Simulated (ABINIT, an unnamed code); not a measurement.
# Ruthenium: heat capacity C_V against temperature, fitted and tested on a withheld row

System: Ruthenium, 2 Ru in the cell, space group P6_3/mmc. Cell as run: a = 2.690, b = 2.690, c = 4.258 Å, angles 90.0, 90.0, 120.0°, 2 atoms.

Method: DFT PBEsol, scalar-relativistic, plane waves, PseudoDojo norm-conserving pseudopotentials (ABINIT 10.8.3). Settings shared by all rows: cutoff 38 Ha, 12×12×6 k-mesh, nonlocal form Legendre, Gaussian occupations, smearing width 0.01 Ha, 3×3×2 q-mesh, DOS mesh 19×19×11. The base run prints -0.97 GPa, mostly the error of a finite basis; the relaxation, with a smoothed and higher cutoff, had brought the cell to rest. These are harmonic frequencies at zero temperature: anharmonic shifts and linewidths and thermal expansion are left out. Electron-phonon sums were run after this but are left out, since no second program bore their λ out within 30 %; a λ that a log prints is not taken as a result. The q mesh stands for a supercell only 8.1 Å across, so branches between the solved wavevectors are rough. The cutoff lies under the value recommended for these files.

Harmonic thermodynamic functions per atom, summed over the density of states scaled to three modes an atom; melting is ignored.

Computed values, one withheld:

```
temperature (K)  heat capacity C_V (J/mol-atom/K)
              0                              0.00
             50                              3.29
            100                             12.91
            200                             20.82
            300                                 ?
            400                             23.81
            500                             24.21
            600                             24.43
            700                             24.57
            800                             24.65
            900                             24.71
           1000                             24.76
```

Choose a law, fit it, and give the withheld heat capacity C_V (temperature = 300 K).

**Law.** At high temperature the harmonic heat capacity approaches 3R as C_V = 3R (1 − Θ²/20T² + b/T⁴), a parabola in 1/T², with Θ the second-moment Debye temperature. Only rows above 0.85 × 3R are used. In symbols, C_V = c0 + c1 w + c2 w², w = 10⁴/T², with heat capacity C_V in J/mol-atom/K.

**Fit.** Least squares on 7 rows gives c0 = 24.9423, c1 = -18.6325 and c2 = 8.2529.

```
temperature (K)         w  computed     fit  computed − fit
            400    0.0625     23.81  23.810           0.000
            500      0.04     24.21  24.210           0.000
            600  0.027778     24.43  24.431          -0.001
            700  0.020408     24.57  24.565           0.005
            800  0.015625     24.65  24.653          -0.003
            900  0.012346     24.71  24.714          -0.004
           1000      0.01     24.76  24.757           0.003
```

The intercept, 24.94, stands against 3R = 24.94 J/(mol K). From the linear term, Θ = √(−20 × 10⁴ c1 / c0) = 387 K.

**Prediction.** At temperature = 300 K, w = 0.11111, so the law predicts 22.974 J/mol-atom/K. The computed value is 22.98 J/mol-atom/K, within one unit of its last digit of the prediction. The row lies beyond the fitted rows, so this is an extrapolation. The miss is of the size of the rounding of the printed values.

Wall times in the study that this comes from, which may hold more runs than are used here (ABINIT, PBEsol, Ru, 2 atoms, k-mesh 12×12×6, cutoff 38 Ha), on shared hosts:

| run | q-mesh | hardware | wall time |
| --- | --- | --- | --- |
| single point | – | 16 MPI ranks of Arm Neoverse V2 | 9.1 s |
| phonons by linear response | 3×3×2 | 16 MPI ranks of Arm Neoverse V2 | 16 min |
| phonon density of states | 3×3×2 | 1 thread of Arm Neoverse V2 | 0.72 s |

Each time is that of one step. Some steps read the files of earlier runs, which need not all be listed here.

[Host names and launcher messages were left out of these logs when they were recorded.]

[Logs are printed without paths, hosts, clocks, repeated set-up lines and the standing remarks that a program may print on its own settings, such as how far it seeks lower states.]

[Hosts, paths, dates, database ids (printed as entryN), source tags and the programs' standing remarks are cut or masked in the printed files.]
